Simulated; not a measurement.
# Au (Fm-3m) as a conductor: channels at the Fermi level, part 2 of 3

Wanted: the ballistic conductance of Au (Fm-3m) along low-index directions, as a figure of merit for narrow wires.

unnamed code; plane-wave DFT, RPBE, PAW files; ballistic transport by layer matching (Landauer), zero bias (the session's first sound run).

So far, lead conductance per cell (G₀): step 3 (current along the normal of (100)) 0.949.

## 5. Current along the normal of (111)

The cell is set up so that its first two vectors span the (111) plane. A perfect crystal passes every channel, so the count of right-moving states at the Fermi level is the result.

System of this step: Au. The structure is cubic, space group Fm-3m (No. 225). Conventional cell: a = 4.070 Å, b = 4.070 Å, c = 4.070 Å, α = 90.00°, β = 90.00°, γ = 90.00°. Au has 12 Au at 2.88 Å nearest. built on the (1 1 1) plane.

The input, input.yaml:

```yaml
crystal:
  lattice:
    - [2.8779245994, 0.0, 0.0]
    - [-1.4389622997, 2.4923558133, 0.0]
    - [0.0, 0.0, 7.0494467868]
  atoms:
    - { symbol: Au, position: [0.0, 0.0, 0.0] }
    - { symbol: Au, position: [0.3333333333, 0.6666666667, 0.3333333333] }
    - { symbol: Au, position: [0.6666666667, 0.3333333333, 0.6666666667] }
hamiltonian:
  xc: rpbe
scf:
  occupations: { method: fermi_dirac, width: 0.1 }
kpoints:
  mp_grid: { grid: [16, 16, 6] }
output:
  transmission:
    leads: [[0, 0]]
    kmesh: [34, 34]
    e_range: [-0.27, 0.27]
    de: 0.036
```

On the command line:

```sh
> dft run input.yaml --threads 2 --pin off --max-ram 4096MiB --backend cpu --events-out ev --progress --plain --runs-dir out
```

Numbers of over 12 decimals in the logs are rounded to 6 here.

The log of the run:

```text
[...]
Crystal: 3 atoms, lattice volume = 50.564 Å³
Basis set: ecut = 420 eV, 995 PW (Γ)
Bands: 35, of which v1, the nominal top of the filled ones, is band 29 counted from 1 (28 counted from 0)
Symmetry: 36 space group operations
[...]
k-points: 162 of 1536
[...]
SCF iter   1: F=—  HF=-39490.246555 eV  |F-HF|=—  |Δ(HF+E_count)|=         —  Δρ=4.03e-3  dr2=6.97e-3  ethr=1.77e-3  ⟨swp⟩=5.6  Hψ=19372  notcnv=0  defer=39
[...]
SCF iter   6: F=-39490.247169 eV  HF=-39490.247169 eV  |F-HF|=2.43e-9  |Δ(HF+E_count)|=   2.18e-8  Δρ=3.75e-6  dr2=5.25e-9  ethr=1.75e-10  ⟨swp⟩=5.6  Hψ=13624  notcnv=0
SCF 1 converged in 6 iterations: F = -39490.247169 eV  dr2 = 5.25e-9
[...]
transmission: 108 of 1026 steps passed
transmission: 207 of 1026 steps passed
[...]
transmission: 1026 of 1026 steps passed
SCF converged after 6 iterations
Free energy (F): -39490.247169 eV
[...]
Internal energy: -39490.219220 eV  (E = F + TS)
E sigma→0 (E₀):  -39490.233194 eV
Entropy (-TS):   -0.027948 eV (-9.316 meV/atom)
Fermi energy:    21.073183 eV
[...]
--- Band table (eV; the first three rows and the last of 162) ---
  k-point 0: bands = [... 25 lower, 17.8380, 18.4613, 18.4613, 18.4613, 18.4613, 29.0292, 29.0292, 35.5155, ... 2 higher]
  k-point 1: bands = [... 25 lower, 18.1430, 18.1430, 18.1463, 18.7663, 18.7663, 26.9083, 31.2337, 35.4002, ... 2 higher]
  k-point 2: bands = [... 25 lower, 17.8960, 17.8960, 18.9846, 18.9846, 19.3767, 25.0900, 33.3859, 35.0883, ... 2 higher]
  k-point 161: bands = [... 25 lower, 18.9352, 19.0889, 23.8324, 23.8324, 24.7385, 25.4179, 25.4179, 25.9647, ... 2 higher]
--- Transmission ---
  basis      : 61 plane waves across, 9 finite elements along
  points     : 114, standing for a mesh of 34 x 34
[...]
crystal 0  : Au3, at the sites [0, 0], period 7.0494 Å: whole cells are its period
[...]
filled         : 27.3 meV under the level at which it is neutral
    channels       : 7.811419e-1 a spin
[...]
slowest decay  : 0.0419 /Å at (0.0588, 0.0294)
```

Run time: 33 s. Hardware: 2 threads of AMD EPYC 9R45, shared host; peak memory 0.45 GiB.

This step gave:

```yaml
free_energy: -39490.2472 eV
energy_at_zero_smearing: -39490.2332 eV
fermi_energy: 21.07 eV
cell_area: 7.173 Å²
ballistic_conductance_of_the_lead: 8.46e14 S/m²
estimated_errors_of_the_lead_s_conductance: 0, 3.2, 0 % (band edges, k-mesh, distance from neutral)
lead_conductance_per_cell: 0.7830 G₀
```

Per spin. Table of open channels, zone mean, lead by energy, zero at the Fermi level:

| energy (eV) | open channels, zone mean, lead |
| --- | --- |
| -0.270 | 0.781 |
| -0.234 | 0.781 |
| -0.198 | 0.781 |
| -0.162 | 0.781 |
| -0.126 | 0.792 |
| -0.090 | 0.792 |
| -0.054 | 0.792 |
| -0.018 | 0.781 |
| 0.018 | 0.781 |
| 0.054 | 0.781 |
| 0.090 | 0.792 |
| 0.126 | 0.792 |
| 0.162 | 0.802 |
| 0.198 | 0.833 |
| 0.234 | 0.833 |
| 0.270 | 0.833 |

Open channels over k1 and k2. At -0.0180 eV from the Fermi level (the log's summary may quote the solved energy on the other side of it).

Ten even steps from '0' (0.00) to '9' (1.00), each cell a mean:
```
9999999999999999999990000000000069
9999999999999999999990000000000002
9999999999999999999999400000000000
9999999999999999999999971000000000
9999999999999999999999999400000000
9999999999999999999999999981000000
9999999999999999999999999999500000
9999999999999999999999999999982000
9999999999999994499999999999999555
9999999999999900000799999999999999
9999999999999960000099999999999999
9999999999999993000009999999999999
9999999999999999770079999999999999
9000599999999999999999999999999999
9000028999999999999999999999999999
9000000599999999999999999999999999
9000000018999999999999999999999999
9000000000499999999999999999999999
9000000000017999999999999999999999
9000000000000499999999999999999999
9920000000000099999999999999999999
9996666666666699999999999999999999
```
Columns: k1 (b1) from -0.5 to 0.471; rows upwards: k2 (b2) from -0.5 to 0.471.

K parallel (0, 0); listed up to 1.5 Å⁻¹. Table of Im kz of the slowest decaying states by energy, zero at the Fermi level:

| energy (eV) | decay 1 (Å⁻¹) | decay 2 (Å⁻¹) | decay 3 (Å⁻¹) | decay 4 (Å⁻¹) |
| --- | --- | --- | --- | --- |
| -0.270 | 0.124 | 0.575 | 0.879 | 0.945 |
| -0.234 | 0.127 | 0.579 | 0.880 | 0.948 |
| -0.198 | 0.129 | 0.583 | 0.881 | 0.950 |
| -0.162 | 0.131 | 0.587 | 0.882 | 0.953 |
| -0.126 | 0.132 | 0.591 | 0.883 | 0.955 |
| -0.090 | 0.134 | 0.595 | 0.884 | 0.957 |
| -0.054 | 0.136 | 0.599 | 0.885 | 0.960 |
| -0.018 | 0.137 | 0.602 | 0.886 | 0.962 |
| 0.018 | 0.139 | 0.606 | 0.887 | 0.964 |
| 0.054 | 0.140 | 0.609 | 0.888 | 0.966 |
| 0.090 | 0.142 | 0.613 | 0.888 | 0.969 |
| 0.126 | 0.143 | 0.616 | 0.889 | 0.971 |
| 0.162 | 0.144 | 0.620 | 0.890 | 0.973 |
| 0.198 | 0.145 | 0.623 | 0.891 | 0.975 |
| 0.234 | 0.147 | 0.626 | 0.891 | 0.977 |
| 0.270 | 0.148 | 0.629 | 0.892 | 0.979 |

The ballistic conductance of the lead is 8.5e14 S/m², 8.1 % under the 9.2e14 S/m² of the last finished run.

## 6. Current along the normal of (210)

The cell is set up so that its first two vectors span the (210) plane. A perfect crystal passes every channel, so the count of right-moving states at the Fermi level is the result.

This run holds the same structure in another cell (a 2.878 → 4.985 Å, b 2.878 → 4.070 Å, c 7.049 → 2.878 Å, β 90.0 → 106.8°, γ 120.0 → 65.9°).

The input, input.yaml:

```yaml
crystal:
  lattice:
    - [4.9847116266, 0.0, 0.0]
    - [1.6615705422, 3.7153846817, 0.0]
    - [-0.8307852711, 0.3715384682, 2.7302390005]
  atoms:
    - { symbol: Au, position: [0.0, 0.0, 0.0] }
    - { symbol: Au, position: [0.6666666667, 0.6666666667, 0.3333333333] }
    - { symbol: Au, position: [0.3333333333, 0.3333333333, 0.6666666667] }
hamiltonian:
  xc: rpbe
scf:
  occupations: { method: fermi_dirac, width: 0.1 }
kpoints:
  mp_grid: { grid: [9, 11, 14] }
output:
  transmission:
    leads: [[0, 0]]
    kmesh: [20, 22]
    e_range: [-0.27, 0.27]
    de: 0.036
```

The log of the run:

```text
Warning: crystal.symmetry: narrowed to the stabiliser of the k-point mesh — unitary ops 24 → 6; excluded 18 operations that carry a point of the 9×11×14 mesh (shift [0, 0, 0]) off the mesh (the run samples exactly the mesh kpoints.mp_grid names, as under crystal.symmetry.detect: false, and its converged state has the mesh's symmetry, not the crystal's; ε∞, the Born charges and the force constants of a linear response (`dielectric:` by the response, `phonons.method: dfpt`) are averaged over those of the crystal's operations that the state keeps within a tolerance, where `mesh_tensors`, `unaveraged_element` or `gamma_mean_max_change_ev_ang2` stands beside them; [rest of the remark cut]
[...]
Crystal: 3 atoms, lattice volume = 50.564 Å³
Basis set: ecut = 420 eV, 989 PW (Γ)
Bands: 35, of which v1, the nominal top of the filled ones, is band 29 counted from 1 (28 counted from 0)
Symmetry: 6 space group operations
k-points: 694 of 1386
[...]
SCF iter   1: F=—  HF=-39490.245894 eV  |F-HF|=—  |Δ(HF+E_count)|=         —  Δρ=4.01e-3  dr2=6.90e-3  ethr=1.77e-3  ⟨swp⟩=5.5  Hψ=82744  notcnv=0  defer=194
[...]
SCF iter   6: F=-39490.246522 eV  HF=-39490.246522 eV  |F-HF|=2.55e-9  |Δ(HF+E_count)|=   2.22e-8  Δρ=3.82e-6  dr2=5.36e-9  ethr=1.75e-10  ⟨swp⟩=5.5  Hψ=57634  notcnv=0
SCF 1 converged in 6 iterations: F = -39490.246522 eV  dr2 = 5.36e-9
[...]
transmission: 92 of 888 steps passed
transmission: 180 of 888 steps passed
[...]
transmission: 888 of 888 steps passed
SCF converged after 6 iterations
Free energy (F): -39490.246522 eV
[...]
Internal energy: -39490.218710 eV  (E = F + TS)
E sigma→0 (E₀):  -39490.232616 eV
Entropy (-TS):   -0.027812 eV (-9.271 meV/atom)
Fermi energy:    21.078764 eV
[...]
--- Band table (eV; the first three rows and the last of 694) ---
  k-point 0: bands = [... 25 lower, 17.8381, 18.6116, 18.6116, 23.5470, 23.5470, 27.5714, 27.5714, 28.3033, ... 2 higher]
  k-point 1: bands = [... 25 lower, 17.8537, 18.6278, 18.8293, 23.2521, 24.1110, 27.1442, 28.1749, 28.2862, ... 2 higher]
  k-point 2: bands = [... 25 lower, 17.9160, 18.7908, 19.1505, 23.1425, 24.9069, 26.9821, 28.1940, 28.2715, ... 2 higher]
  k-point 693: bands = [... 25 lower, 18.7317, 18.9211, 19.0209, 19.2971, 21.9940, 27.6270, 30.9307, 31.4790, ... 2 higher]
--- Transmission ---
  basis      : 165 plane waves across, 4 finite elements along
  points     : 222, standing for a mesh of 20 x 22
[...]
crystal 0  : Au3, at the sites [0, 0], period 2.7302 Å: whole cells are its period
[...]
filled         : 17.4 meV under the level at which it is neutral
    channels       : 2.193182e0 a spin
[...]
```

The job ended after 3.5 min (2 threads; peak memory 0.95 GiB; 6.8 min of CPU time).

This step gave:

| Property | Result |
| --- | --- |
| free energy | -39490.2465 eV |
| energy at zero smearing | -39490.2326 eV |
| Fermi energy | 21.08 eV |
| cell area | 18.52 Å² |
| ballistic conductance of the lead | 9.17e14 S/m² |
| estimated errors of the lead's conductance | 0, 2.8, 0.2 % (band edges, k-mesh, distance from neutral) |
| lead conductance per cell | 2.191 G₀ |

Per spin. The open channels, zone mean, lead by energy, zero at the Fermi level:

| energy (eV) | open channels, zone mean, lead |
| --- | --- |
| -0.270 | 2.12 |
| -0.234 | 2.16 |
| -0.198 | 2.17 |
| -0.162 | 2.17 |
| -0.126 | 2.17 |
| -0.090 | 2.18 |
| -0.054 | 2.18 |
| -0.018 | 2.18 |
| 0.018 | 2.19 |
| 0.054 | 2.20 |
| 0.090 | 2.22 |
| 0.126 | 2.22 |
| 0.162 | 2.22 |
| 0.198 | 2.22 |
| 0.234 | 2.21 |
| 0.270 | 2.22 |

Open channels over k1 and k2. At -0.0180 eV from the Fermi level (the log's summary may quote the solved energy on the other side of it).

Ten even steps from '_' (1.00) to '@' (3.00):
```
++++++@@@@@@@@++++++++++@@@@@@@@@@@@++++
++@@@@@@@@@@@@@@++++@@@@@@@@@@@@@@@@@@@@
@@@@@@@@@@@@@@@@@@@@++++++++__++++++@@@@
@@@@@@@@@@@@@@@@@@@@++__________++++@@@@
@@@@@@@@@@@@@@@@@@________________@@@@@@
@@@@@@@@@@@@@@++++______________++++@@@@
@@@@@@@@@@++++++++______________++++++@@
@@@@@@++++++++++++____________++++++++++
++++++++++++++++++__________++++++++++++
++++++++++++++++++________++++++++++++++
++++++++++++++++__________++++++++++++++
++++++++++++++++________++++++++++++++++
++++++++++++++__________++++++++++++++++
@@++++++++++____________++++++++++++@@@@
@@@@++++++______________++++++++@@@@@@@@
@@@@@@++++______________++++@@@@@@@@@@@@
@@@@@@@@________________@@@@@@@@@@@@@@@@
@@@@@@++++__________++@@@@@@@@@@@@@@@@@@
@@@@@@++++++__++++++++@@@@@@@@@@@@@@@@@@
++@@@@@@@@@@@@@@@@@@@@++++@@@@@@@@@@@@@@
++++++@@@@@@@@@@@@++++++++++@@@@@@@@++++
++++++@@@@@@@@@@++++++++++@@@@@@@@@@++++
```
Columns: k1 (b1) from -0.5 to 0.45; rows upwards: k2 (b2) from -0.5 to 0.455.

K parallel (0, 0); listed up to 1.5 Å⁻¹. The Im kz of the slowest decaying states by energy, zero at the Fermi level:

| energy (eV) | decay 1 (Å⁻¹) | decay 2 (Å⁻¹) | decay 3 (Å⁻¹) | decay 4 (Å⁻¹) |
| --- | --- | --- | --- | --- |
| -0.270 | 0.204 | 0.475 | 0.548 | 0.561 |
| -0.234 | 0.204 | 0.479 | 0.550 | 0.560 |
| -0.198 | 0.204 | 0.483 | 0.552 | 0.560 |
| -0.162 | 0.204 | 0.487 | 0.553 | 0.559 |
| -0.126 | 0.203 | 0.490 | 0.555 | 0.558 |
| -0.090 | 0.203 | 0.494 | 0.556 | 0.557 |
| -0.054 | 0.202 | 0.497 | 0.557 | 0.558 |
| -0.018 | 0.202 | 0.501 | 0.556 | 0.560 |
| 0.018 | 0.201 | 0.504 | 0.555 | 0.561 |
| 0.054 | 0.200 | 0.507 | 0.554 | 0.563 |
| 0.090 | 0.199 | 0.510 | 0.553 | 0.564 |
| 0.126 | 0.197 | 0.513 | 0.551 | 0.565 |
| 0.162 | 0.196 | 0.516 | 0.550 | 0.567 |
| 0.198 | 0.194 | 0.519 | 0.549 | 0.568 |
| 0.234 | 0.192 | 0.522 | 0.547 | 0.570 |
| 0.270 | 0.190 | 0.524 | 0.546 | 0.571 |

The ballistic conductance of the lead is 9.2e14 S/m², 8.4 % over the 8.5e14 S/m² of the last finished run.

## 7. Sums over the Fermi surface

This step: plane-wave DFT, RPBE, PAW files; ballistic transport by layer matching (Landauer), zero bias; Drude sums at 300 K from the states by energy.

This step gave:

```yaml
neutral_level: -0.05917 eV from the run's Fermi level
dos_at_the_fermi_level: 0.2776 states/eV a cell
dos_at_the_fermi_level_per_atom: 0.2776 states/eV an atom
plasma_energies: 9.031, 9.031, 9.031 eV
r_m_s_fermi_speed: 1376594 m/s
resistivity_x_relaxation_time_principal_values: 6.00e-22, 6.00e-22, 6.00e-22 Ω m s
resistivity_x_relaxation_time: 6.00e-22 Ω m s
```

Conductivity over relaxation time, 300 K, Cartesian axes of the cell (S/(m s)):

```
1666849999999999934464                      0                      0
                     0 1666849999999999934464                      0
                     0                      0 1666849999999999934464
```

The density of states, thermal kernel of 300 K by energy, zero at the neutral level; read off at these points:

energy (eV), density of states, thermal kernel of 300 K (states/eV a cell) and a bar from the least value:
```
    -1.50      0.278 ##########################
    -1.40      0.277 #######################
    -1.35      0.276 ######################
    -1.25      0.276 ######################
    -1.20      0.276 ######################
    -1.10      0.277 #########################
    -1.00      0.280 #############################
    -0.95      0.280 ##############################
    -0.90      0.280 ##############################
    -0.85      0.280 ##############################
    -0.75      0.280 ##############################
    -0.70      0.280 ##############################
    -0.60      0.280 #############################
    -0.55      0.279 #############################
    -0.45      0.279 #############################
    -0.35      0.279 ############################
    -0.30      0.279 ############################
    -0.20      0.278 ###########################
    -0.10      0.278 ##########################
    -0.05      0.278 ##########################
     0.00      0.278 #########################
     0.05      0.277 #########################
     0.10      0.277 ########################
     0.20      0.277 #######################
     0.30      0.276 ######################
     0.35      0.276 #####################
     0.45      0.275 ####################
     0.55      0.275 ###################
     0.60      0.275 ###################
     0.70      0.274 ##################
     0.75      0.274 ##################
     0.85      0.275 ##################
     0.95      0.276 ######################
     1.00      0.277 #######################
     1.10      0.275 ####################
     1.20      0.273 ###############
     1.25      0.272 #############
     1.35      0.270 ########
     1.40      0.268 #####
     1.50      0.266
```

The squared plasma energy, xx = yy = zz by chemical potential, zero at the neutral level:

| chemical potential (eV) | squared plasma energy, xx = yy = zz (eV²) |
| --- | --- |
| -1.50 | 47.9 |
| -1.40 | 50.5 |
| -1.30 | 53.1 |
| -1.20 | 55.6 |
| -1.10 | 58.2 |
| -1.00 | 60.7 |
| -0.90 | 63.2 |
| -0.80 | 65.6 |
| -0.65 | 69.0 |
| -0.55 | 71.1 |
| -0.45 | 73.2 |
| -0.35 | 75.2 |
| -0.25 | 77.1 |
| -0.15 | 78.9 |
| -0.05 | 80.7 |
| 0.00 | 81.6 |
| 0.05 | 82.4 |
| 0.15 | 84.0 |
| 0.25 | 85.5 |
| 0.35 | 87.0 |
| 0.45 | 88.4 |
| 0.55 | 89.7 |
| 0.65 | 90.9 |
| 0.80 | 92.5 |
| 0.90 | 93.5 |
| 1.00 | 94.4 |
| 1.10 | 95.2 |
| 1.20 | 95.8 |
| 1.30 | 96.4 |
| 1.40 | 96.7 |
| 1.50 | 97.0 |

The last column is rho x lambda for a spherical Fermi surface alone. Sharvin, by row:

| run | G per area (S/m²) | 0.75 / (G per area) (Ω m²) |
| --- | --- | --- |
| hkl100 | 8.88e14 | 8.45e-16 |
| hkl110 | 9.21e14 | 8.15e-16 |
| hkl111 | 8.46e14 | 8.87e-16 |
| hkl210 | 9.17e14 | 8.18e-16 |

(Continued in part 3 of 3.)

[Logs are printed without paths, hosts, clocks, repeated set-up lines and the standing remarks that a program may print on its own settings, such as how far it seeks lower states.]

[Hosts, paths, dates, database ids (printed as entryN), source tags and the programs' standing remarks are cut or masked in the printed files.]
